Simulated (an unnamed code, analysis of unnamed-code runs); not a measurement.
# A hop of F in KPF6 (R-3), charge +1

Aim: the barrier of one jump in KPF6 (R-3) at charge +1: V_F hop (2.9 Å). The model is a cell of 64 host atoms with 1 F taken out; F is the atom that moves.

Program: the unnamed code. Level of theory: plane-wave PAW DFT, PBEsol; nudged elastic band between two relaxed defect structures at fixed charge in a uniform background. Results are calculated unless marked as measured.

**1. Set-up**

The cell holds 63 atoms: 8 K, 8 P and 47 F. Cell: a = 9.665 Å, b = 9.665 Å, c = 9.665 Å, α = 98.2°, β = 98.2°, γ = 98.2°. It derives from KPF6 (space group R-3). Nearest the centre at fractional (0.759, 0.418, 0.573): F45 at 1.43 Å, F63 at 2.46 Å, K41 at 2.52 Å, F54 at 2.58 Å, P26 at 2.58 Å, F37 at 2.61 Å, P57 at 2.76 Å, F51 at 2.84 Å. The cell carries charge +1.

The cell's shortest repeat is 9.7 Å.

**2. Relaxation of the start point, charge +1**

The ends come first: from an unrelaxed start the top is counted from too high an energy, and the barrier comes out too low. Small random displacements break the symmetry of the ideal sites, so that the defect can distort if it gains by it. The charge of +1 is set by the electron count, and a uniform background keeps the cell neutral.

Contents of qp1.start/input.yaml:

```yaml
crystal:
  lattice:
    - [7.30588561, 4.21805502, 4.71739138]
    - [-7.30588561, 4.21805502, 4.71739138]
    - [0.0, -8.43611004, 4.71739138]
  atoms:
    - { symbol: K, position: [0.25, 0.25, 0.25] }
    - { symbol: P, position: [0.0, 0.0, 0.0] }
    - { symbol: F, position: [0.12449753, 0.46251539, 0.1134199] }
    - { symbol: F, position: [0.1134199, 0.12449753, 0.46251539] }
    - { symbol: F, position: [0.03748461, 0.3865801, 0.37550247] }
    - { symbol: F, position: [0.3865801, 0.37550247, 0.03748461] }
    - { symbol: F, position: [0.37550247, 0.03748461, 0.3865801] }
    - { symbol: F, position: [0.46251539, 0.1134199, 0.12449753] }
    - { symbol: K, position: [0.25, 0.25, 0.75] }
    - { symbol: P, position: [0.0, 0.0, 0.5] }
    - { symbol: F, position: [0.12449753, 0.46251539, 0.6134199] }
    - { symbol: F, position: [0.1134199, 0.12449753, 0.96251539] }
    - { symbol: F, position: [0.03748461, 0.3865801, 0.87550247] }
    - { symbol: F, position: [0.3865801, 0.37550247, 0.53748461] }
    - { symbol: F, position: [0.37550247, 0.03748461, 0.8865801] }
    - { symbol: F, position: [0.46251539, 0.1134199, 0.62449753] }
    - { symbol: K, position: [0.25, 0.75, 0.25] }
    - { symbol: P, position: [0.0, 0.5, 0.0] }
    - { symbol: F, position: [0.12449753, 0.96251539, 0.1134199] }
    - { symbol: F, position: [0.1134199, 0.62449753, 0.46251539] }
    - { symbol: F, position: [0.03748461, 0.8865801, 0.37550247] }
    - { symbol: F, position: [0.3865801, 0.87550247, 0.03748461] }
    - { symbol: F, position: [0.37550247, 0.53748461, 0.3865801] }
    - { symbol: F, position: [0.46251539, 0.6134199, 0.12449753] }
    - { symbol: K, position: [0.25, 0.75, 0.75] }
    - { symbol: P, position: [0.0, 0.5, 0.5] }
    - { symbol: F, position: [0.12449753, 0.96251539, 0.6134199] }
    - { symbol: F, position: [0.1134199, 0.62449753, 0.96251539] }
    - { symbol: F, position: [0.03748461, 0.8865801, 0.87550247] }
    - { symbol: F, position: [0.3865801, 0.87550247, 0.53748461] }
    - { symbol: F, position: [0.37550247, 0.53748461, 0.8865801] }
    - { symbol: F, position: [0.46251539, 0.6134199, 0.62449753] }
    - { symbol: K, position: [0.75, 0.25, 0.25] }
    - { symbol: P, position: [0.5, 0.0, 0.0] }
    - { symbol: F, position: [0.62449753, 0.46251539, 0.1134199] }
    - { symbol: F, position: [0.6134199, 0.12449753, 0.46251539] }
    - { symbol: F, position: [0.53748461, 0.3865801, 0.37550247] }
    - { symbol: F, position: [0.8865801, 0.37550247, 0.03748461] }
    - { symbol: F, position: [0.87550247, 0.03748461, 0.3865801] }
    - { symbol: F, position: [0.96251539, 0.1134199, 0.12449753] }
    - { symbol: K, position: [0.75, 0.25, 0.75] }
    - { symbol: P, position: [0.5, 0.0, 0.5] }
    - { symbol: F, position: [0.6134199, 0.12449753, 0.96251539] }
    - { symbol: F, position: [0.53748461, 0.3865801, 0.87550247] }
    - { symbol: F, position: [0.8865801, 0.37550247, 0.53748461] }
    - { symbol: F, position: [0.87550247, 0.03748461, 0.8865801] }
    - { symbol: F, position: [0.96251539, 0.1134199, 0.62449753] }
    - { symbol: K, position: [0.75, 0.75, 0.25] }
    - { symbol: P, position: [0.5, 0.5, 0.0] }
    - { symbol: F, position: [0.62449753, 0.96251539, 0.1134199] }
    - { symbol: F, position: [0.6134199, 0.62449753, 0.46251539] }
    - { symbol: F, position: [0.53748461, 0.8865801, 0.37550247] }
    - { symbol: F, position: [0.8865801, 0.87550247, 0.03748461] }
    - { symbol: F, position: [0.87550247, 0.53748461, 0.3865801] }
    - { symbol: F, position: [0.96251539, 0.6134199, 0.12449753] }
    - { symbol: K, position: [0.75, 0.75, 0.75] }
    - { symbol: P, position: [0.5, 0.5, 0.5] }
    - { symbol: F, position: [0.62449753, 0.96251539, 0.6134199] }
    - { symbol: F, position: [0.6134199, 0.62449753, 0.96251539] }
    - { symbol: F, position: [0.53748461, 0.8865801, 0.87550247] }
    - { symbol: F, position: [0.8865801, 0.87550247, 0.53748461] }
    - { symbol: F, position: [0.87550247, 0.53748461, 0.8865801] }
    - { symbol: F, position: [0.96251539, 0.6134199, 0.62449753] }
total_charge: 1
basis:
  ecutwfc: 420
  xc_grid: 2
hamiltonian:
  xc: pbesol
kpoints:
  mp_grid: { grid: [1, 1, 1], shift: [0.25, 0.25, 0.25] }
scf:
  occupations: { method: fixed }
  max_iter: 150
output:
  forces: true
relax:
  f_tol: 0.02
  max_steps: 70
  random_displacement: { amplitude: 0.03, seed: 518 }
```

Launch:

```console
$ dft run input.yaml --threads 4 --pin off --max-ram 14131MiB --backend cpu --events-out ev --progress --plain --runs-dir out
```

Numbers of over 12 decimals in the logs are rounded to 6 here.

What it wrote:

```text
[... repeated set-up lines and file paths are left out, and long positions are rounded to six places ...]
The last accepted step is kept in <dir> (removed where the run ends without a failure and the disk answers)
Engine: dft, aarch64-unknown-linux-gnu
Pseudopotentials: kind: paw
Pseudopotential: K, paw, valence charge 9, recommended cutoff 420 eV (normal), K.paw
Pseudopotential: P, paw, valence charge 5, recommended cutoff 420 eV (normal), P.paw
Pseudopotential: F, paw, valence charge 7, recommended cutoff 420 eV (normal), F.paw
Functional definition: PBEsol
  exchange = pbesol_x
  correlation = pbesol_c
Crystal: 63 atoms, lattice volume = 872.245 Å³
Basis set: ecut = 420 eV, 17013 PW (Γ), exchange–correlation on 144×144×144 points (8 copies of the dense FFT grid, shifted against one another)
Bands: 283, of which v1, the nominal top of the filled ones, is band 220 counted from 1 (219 counted from 0)
Symmetry: 1 space group operations
k-points: 1
Non-local potential: K, projectors of the file, l = 0: 3, l = 1: 2, l = 2: 2
Non-local potential: P, projectors of the file, l = 0: 2, l = 1: 2, l = 2: 2
Non-local potential: F, projectors of the file, l = 0: 2, l = 1: 2, l = 2: 1
PAW form: soft (Blöchl's): semilocal exchange-correlation on the pseudo side does not see the compensation charge
PAW frozen core: K, regenerated for the run's functional, and the local potential with it (the file was generated under x = pbe(κ = 0.804, μ = 0.219515), c = pbe(β = 0.066725))
PAW frozen core: P, regenerated for the run's functional, and the local potential with it (the file was generated under x = pbe(κ = 0.804, μ = 0.219515), c = pbe(β = 0.066725))
PAW frozen core: F, regenerated for the run's functional, and the local potential with it (the file was generated under x = pbe(κ = 0.804, μ = 0.219515), c = pbe(β = 0.066725))
PAW one-centre angular grid: K, 110 points (default); XC on 64 Gauss nodes
PAW one-centre angular grid: P, 110 points (default); XC on 64 Gauss nodes
PAW one-centre angular grid: F, 110 points (default); XC on 64 Gauss nodes
Initial density: superposition of atomic densities (neutral atoms scaled as one to the charged cell's electrons: chi_scale 0, normalization atom), corrected by the library's trained network
Initial wavefunctions: pseudopotential atomic-orbital guess
Functional: x = pbesol(κ = 0.804, μ = 0.123457), c = pbesol(β = 0.046)
SCF iter   1: F=—  HF=-55717.925489 eV  |F-HF|=—  |Δ(HF+E_count)|=         —  Δρ=1.08e-2  dr2=1.84e0  ethr=1.77e-3  ⟨swp⟩=6.0  Hψ=1045  notcnv=0  defer=61
preconditioner: auto → Resta (q_TF=auto, 2.434 Å⁻¹)  ε∞=2.7  [insulator: Δε(μ)=3.487 eV  Ē_g=19.974 eV  n_scr=212 (ndim 8)  ℏωp=26.4 eV  f_vac=0.188  ε∞_Penn≈2.7]
SCF iter   2: F=—  HF=-55717.331790 eV  |F-HF|=—  |Δ(HF+E_count)|=   5.94e-1  Δρ=4.78e-3  dr2=5.53e-1  ethr=4.19e-4  ⟨swp⟩=3.0  Hψ=502  notcnv=0  defer=61
SCF iter   3: F=—  HF=-55717.095086 eV  |F-HF|=—  |Δ(HF+E_count)|=   2.37e-1  Δρ=3.43e-3  dr2=1.09e-1  ethr=1.26e-4  ⟨swp⟩=5.0  Hψ=514  notcnv=0  defer=61
SCF iter   4: F=—  HF=-55717.057986 eV  |F-HF|=—  |Δ(HF+E_count)|=   3.71e-2  Δρ=1.16e-3  dr2=1.56e-2  ethr=2.47e-5  ⟨swp⟩=4.0  Hψ=510  notcnv=0  defer=61
SCF iter   5: F=—  HF=-55717.054940 eV  |F-HF|=—  |Δ(HF+E_count)|=   3.05e-3  Δρ=4.78e-4  dr2=1.42e-3  ethr=3.55e-6  ⟨swp⟩=5.0  Hψ=510  notcnv=0  defer=61
SCF iter   6: F=—  HF=-55717.056878 eV  |F-HF|=—  |Δ(HF+E_count)|=   1.94e-3  Δρ=2.25e-4  dr2=2.96e-4  ethr=3.23e-7  ⟨swp⟩=2.0  Hψ=515  notcnv=0  defer=61
SCF iter   7: F=—  HF=-55717.056910 eV  |F-HF|=—  |Δ(HF+E_count)|=   3.10e-5  Δρ=4.03e-5  dr2=1.29e-5  ethr=6.73e-8  ⟨swp⟩=3.0  Hψ=448  notcnv=0  defer=61
SCF iter   8: F=-55717.056928 eV  HF=-55717.056930 eV  |F-HF|=1.47e-6  |Δ(HF+E_count)|=   2.01e-5  Δρ=3.03e-5  dr2=5.13e-6  ethr=2.27e-9  ⟨swp⟩=5.0  Hψ=903  notcnv=0
SCF 1 converged in 8 iterations: F = -55717.056928 eV  dr2 = 5.13e-6
  greatest PAW one-centre occupation: 0.986 electrons in one spin orbital (limit 2), on the K atom at site 8 (counted from 0), in its partial waves of l = 0
relax step   1: F+E_penalty+E_count = -55717.05692814 eV  Δ(F+E_penalty+E_count) = +0.000e0 eV  max|allowed force component| = 6.371e0 eV/Å  Δτ_max = 0.0000 Å  (8 SCF iters, dr2 threshold 1.00e-5 eV, accepted)
[... the SCF cycles and remarks between the steps are left out from here to the last step ...]
relax step   2: F+E_penalty+E_count = -55718.43244194 eV  Δ(F+E_penalty+E_count) = -1.376e0 eV  max|allowed force component| = 4.699e0 eV/Å  Δτ_max = 0.1950 Å  (7 SCF iters, dr2 threshold 1.00e-4 eV, accepted)
relax step   3: F+E_penalty+E_count = -55719.54916308 eV  Δ(F+E_penalty+E_count) = -1.117e0 eV  max|allowed force component| = 8.512e-1 eV/Å  Δτ_max = 0.1569 Å  (7 SCF iters, dr2 threshold 1.00e-4 eV, accepted)
relax step   4: F+E_penalty+E_count = -55719.57667511 eV  Δ(F+E_penalty+E_count) = -2.751e-2 eV  max|allowed force component| = 2.390e-1 eV/Å  Δτ_max = 0.1190 Å  (6 SCF iters, dr2 threshold 4.53e-5 eV, accepted)
relax step   5: F+E_penalty+E_count = -55719.60737688 eV  Δ(F+E_penalty+E_count) = -3.070e-2 eV  max|allowed force component| = 2.184e-1 eV/Å  Δτ_max = 0.0752 Å  (7 SCF iters, dr2 threshold 3.57e-6 eV, accepted)
relax step   6: F+E_penalty+E_count = -55719.60716670 eV  Δ(F+E_penalty+E_count) = +2.102e-4 eV  max|allowed force component| = 1.054e-1 eV/Å  Δτ_max = 0.1010 Å  (7 SCF iters, dr2 threshold 3.76e-6 eV, rejected (line search))
relax step   7: F+E_penalty+E_count = -55719.61404017 eV  Δ(F+E_penalty+E_count) = -6.663e-3 eV  max|allowed force component| = 4.354e-2 eV/Å  Δτ_max = 0.0505 Å  (8 SCF iters, accepted)
relax step   8: F+E_penalty+E_count = -55719.61785713 eV  Δ(F+E_penalty+E_count) = -3.817e-3 eV  max|allowed force component| = 4.128e-2 eV/Å  Δτ_max = 0.1000 Å  (8 SCF iters, accepted)
relax step   9: F+E_penalty+E_count = -55719.61927552 eV  Δ(F+E_penalty+E_count) = -1.418e-3 eV  max|allowed force component| = 3.002e-1 eV/Å  Δτ_max = 0.1465 Å  (8 SCF iters, accepted)
relax step  10: F+E_penalty+E_count = -55719.62321083 eV  Δ(F+E_penalty+E_count) = -3.935e-3 eV  max|allowed force component| = 1.790e-1 eV/Å  Δτ_max = 0.0445 Å  (4 SCF iters, dr2 threshold 8.10e-5 eV, accepted)
relax step  11: F+E_penalty+E_count = -55719.67568164 eV  Δ(F+E_penalty+E_count) = -5.247e-2 eV  max|allowed force component| = 2.899e-1 eV/Å  Δτ_max = 0.2000 Å  (7 SCF iters, dr2 threshold 1.14e-5 eV, accepted)
relax step  12: F+E_penalty+E_count = -55719.69269182 eV  Δ(F+E_penalty+E_count) = -1.701e-2 eV  max|allowed force component| = 6.948e-1 eV/Å  Δτ_max = 0.1920 Å  (6 SCF iters, dr2 threshold 2.99e-5 eV, accepted)
relax step  13: F+E_penalty+E_count = -55719.74361051 eV  Δ(F+E_penalty+E_count) = -5.092e-2 eV  max|allowed force component| = 3.422e-2 eV/Å  Δτ_max = 0.1325 Å  (5 SCF iters, dr2 threshold 1.00e-4 eV, accepted)
relax step  14: F+E_penalty+E_count = -55719.74362186 eV  Δ(F+E_penalty+E_count) = -1.135e-5 eV  max|allowed force component| = 3.395e-2 eV/Å  Δτ_max = 0.0000 Å  (4 SCF iters, accepted)
relax step  15: F+E_penalty+E_count = -55719.74620132 eV  Δ(F+E_penalty+E_count) = -2.579e-3 eV  max|allowed force component| = 1.557e-2 eV/Å  Δτ_max = 0.0474 Å  (8 SCF iters, accepted)
relax step  16: F+E_penalty+E_count = -55719.74728650 eV  Δ(F+E_penalty+E_count) = -1.085e-3 eV  max|allowed force component| = 7.837e-2 eV/Å  Δτ_max = 0.0929 Å  (8 SCF iters, accepted)
relax step  17: F+E_penalty+E_count = -55719.74787359 eV  Δ(F+E_penalty+E_count) = -5.871e-4 eV  max|allowed force component| = 3.412e-2 eV/Å  Δτ_max = 0.0183 Å  (6 SCF iters, dr2 threshold 1.29e-6 eV, accepted)
SCF iter   1: F=—  HF=-55719.746852 eV  |F-HF|=—  |Δ(HF+E_count)|=         —  Δρ=9.44e-4  dr2=2.46e-3  ethr=5.67e-6  ⟨swp⟩=4.0  Hψ=636  notcnv=0  defer=61
SCF iter   2: F=—  HF=-55719.746352 eV  |F-HF|=—  |Δ(HF+E_count)|=   5.00e-4  Δρ=4.55e-4  dr2=4.46e-4  ethr=5.59e-7  ⟨swp⟩=2.0  Hψ=318  notcnv=0  defer=61
SCF iter   3: F=—  HF=-55719.746319 eV  |F-HF|=—  |Δ(HF+E_count)|=   3.30e-5  Δρ=8.24e-5  dr2=2.62e-5  ethr=1.01e-7  ⟨swp⟩=2.0  Hψ=363  notcnv=0  defer=61
SCF iter   4: F=—  HF=-55719.748141 eV  |F-HF|=—  |Δ(HF+E_count)|=   1.82e-3  Δρ=3.56e-5  dr2=6.86e-6  ethr=5.96e-9  ⟨swp⟩=3.0  Hψ=519  notcnv=0  defer=61
SCF iter   5: F=—  HF=-55719.748140 eV  |F-HF|=—  |Δ(HF+E_count)|=   1.29e-6  Δρ=9.06e-6  dr2=4.80e-7  ethr=1.56e-9  ⟨swp⟩=3.0  Hψ=474  notcnv=0  defer=61
SCF iter   6: F=-55719.748140 eV  HF=-55719.748140 eV  |F-HF|=5.49e-8  |Δ(HF+E_count)|=   2.33e-7  Δρ=4.17e-6  dr2=9.90e-8  ethr=2.27e-11  ⟨swp⟩=6.0  Hψ=929  notcnv=0
SCF 18 converged in 6 iterations: F = -55719.748140 eV  dr2 = 9.90e-8
relax step  18: F+E_penalty+E_count = -55719.74813986 eV  Δ(F+E_penalty+E_count) = -2.663e-4 eV  max|allowed force component| = 7.639e-3 eV/Å  Δτ_max = 0.0097 Å  (6 SCF iters, accepted)
SCF converged after 6 iterations
Free energy (F): -55719.748140 eV
Harris-Foulkes:  -55719.748140 eV  (|F-HF|=5.49e-8)
Internal energy: -55719.748140 eV  (E = F + TS)
E sigma→0 (E₀):  -55719.748140 eV
Fermi energy:    0.480489 eV
--- Per-component energies (eV) ---
  E_band       = -3487.819300
  E_kinetic    = 12397.042408
  E_local      = -38117.722539  (includes V_loc(G=0)·N_el)
  E_nonlocal   = 3795.189325
  E_hartree    = 14204.301109
  E_xc         = -5263.065339
  E_vxc        = -6576.806985  (∫ρ·V_xc dr)
  E_paw        = -19630.655128  (= ΣΔE_a)
  E_vpaw       = -3394.200450  (= ΣTr[D̂ρ^β])
  E_aug_tail   = 0.096801  (compensation charges beyond the density's cutoff)
  E_ewald      = -23108.161432
  E_core_change = 3.226654  (= ΣΔE_core)
  E_smearing   = -0.000000  (= −TS)
  E_closure    = -0.000000  (closes the sum)
  E_deformation_potential = 10.754479  (in the stress; not in F)
  Σ components = -55719.748140   (vs F -55719.748140, Δ=0.00e0)
--- Forces (eV/Å), atoms counted from 1 ---
  atom   1  K     -0.00039945     0.00092156     0.00006745
  atom   2  P      0.00763888    -0.00199838    -0.00036923
  [... 23 atoms left out ...]
  atom  26  P     -0.00706775     0.00045867     0.00631072
  [... 9 atoms left out ...]
  atom  36  F      0.00021687    -0.00130746    -0.00091679
  atom  37  F     -0.00239857    -0.00236747     0.00083669
  [... 3 atoms left out ...]
  atom  41  K      0.00192398     0.00029011     0.00090075
  [... 3 atoms left out ...]
  atom  45  F      0.00027757    -0.00199099    -0.00143597
  [... 5 atoms left out ...]
  atom  51  F      0.00011908     0.00302017     0.00068672
  [... 2 atoms left out ...]
  atom  54  F      0.00138945    -0.00021920    -0.00057284
  [... 2 atoms left out ...]
  atom  57  P      0.00364601     0.00192726    -0.00528647
  [... 4 atoms left out ...]
  atom  62  F      0.00076343     0.00022134    -0.00007118
  atom  63  F      0.00201088     0.00145508    -0.00251432
  max |Σ_I F_I| component: 2.60e-5 eV/Å
--- Relaxed structure (18 steps of the walk, 17 accepted, 0 SCFs on fresh bases) ---
  F+E_penalty+E_count = -55719.74813986 eV   max|allowed force component| = 7.639e-3 eV/Å
  atoms:
    - { symbol: K, position: [0.231640, 0.232009, 0.235110] }
    - { symbol: P, position: [-0.004126, -0.002101, -0.003047] }
    [... 23 atoms left out ...]
    - { symbol: P, position: [-0.003237, 0.503096, 0.501876] }
    [... 9 atoms left out ...]
    - { symbol: F, position: [0.604850, 0.130719, 0.464624] }
    - { symbol: F, position: [0.573204, 0.403618, 0.386986] }
    [... 3 atoms left out ...]
    - { symbol: K, position: [0.757544, 0.238112, 0.760655] }
    [... 3 atoms left out ...]
    - { symbol: F, position: [0.881226, 0.380339, 0.539984] }
    [... 5 atoms left out ...]
    - { symbol: F, position: [0.615033, 0.635571, 0.470866] }
    [... 2 atoms left out ...]
    - { symbol: F, position: [0.872680, 0.543212, 0.390090] }
    [... 2 atoms left out ...]
    - { symbol: P, position: [0.497917, 0.504256, 0.477646] }
    [... 4 atoms left out ...]
    - { symbol: F, position: [0.872566, 0.533123, 0.887792] }
    - { symbol: F, position: [0.961257, 0.616884, 0.627933] }
```

It took 3.3 min on 4 threads of Arm Neoverse V1, shared host; peak memory 1.4 GiB.

Step by step:

```csv
step,energy less that of the first step (eV),largest force component (eV/Å)
1,0.0000,6.3706
2,-1.3755,4.6989
3,-2.4922,0.8512
4,-2.5197,0.2389
5,-2.5504,0.2184
6,-2.5502,0.1054
7,-2.5571,0.0435
8,-2.5609,0.0413
9,-2.5623,0.3002
10,-2.5663,0.1790
11,-2.6188,0.2899
12,-2.6358,0.6948
13,-2.6867,0.0342
14,-2.6867,0.0340
15,-2.6893,0.0156
16,-2.6904,0.0784
17,-2.6909,0.0341
18,-2.6912,0.0076
```

Relaxation step 6 was tried and not accepted.

The atoms that moved most (Å, from the sites as typed, ahead of the random displacement, the mean shift of all atoms taken out):

```csv
atom,dx,dy,dz,length
F32,1.115,-0.168,0.056,1.129
F14,-0.019,0.380,-0.261,0.462
F37,0.136,0.129,0.303,0.356
F23,-0.217,0.062,0.258,0.343
K1,-0.004,-0.024,-0.242,0.243
P57,-0.047,0.201,-0.096,0.228
K25,-0.192,-0.105,0.017,0.220
K17,-0.199,0.083,-0.020,0.216
```

Neighbours of F45 at the end:

```csv
atom,distance (Å)
P26,1.629
F54,2.289
F5,2.300
F63,2.302
F11,2.318
K41,2.994
K33,2.996
F47,3.007
```

This step gave:

```yaml
free_energy: -55719.7481 eV
r_m_s_move_of_the_farther_half_of_the_atoms: 0.09362 Å
largest_move_from_the_ideal_geometry_of_this_structure_a_common_shift_of_the_far_atoms_taken_out: 1.112 Å
```

The relaxation gained 2.691 eV and ended with a largest force component of 0.0076 eV/Å.

(Part 1 of 4 ends here.)

[Logs are printed without paths, hosts, clocks, repeated set-up lines and the standing remarks that a program may print on its own settings, such as how far it seeks lower states.]

[Hosts, paths, dates, database ids (printed as entryN), source tags and the programs' standing remarks are cut or masked in the printed files.]
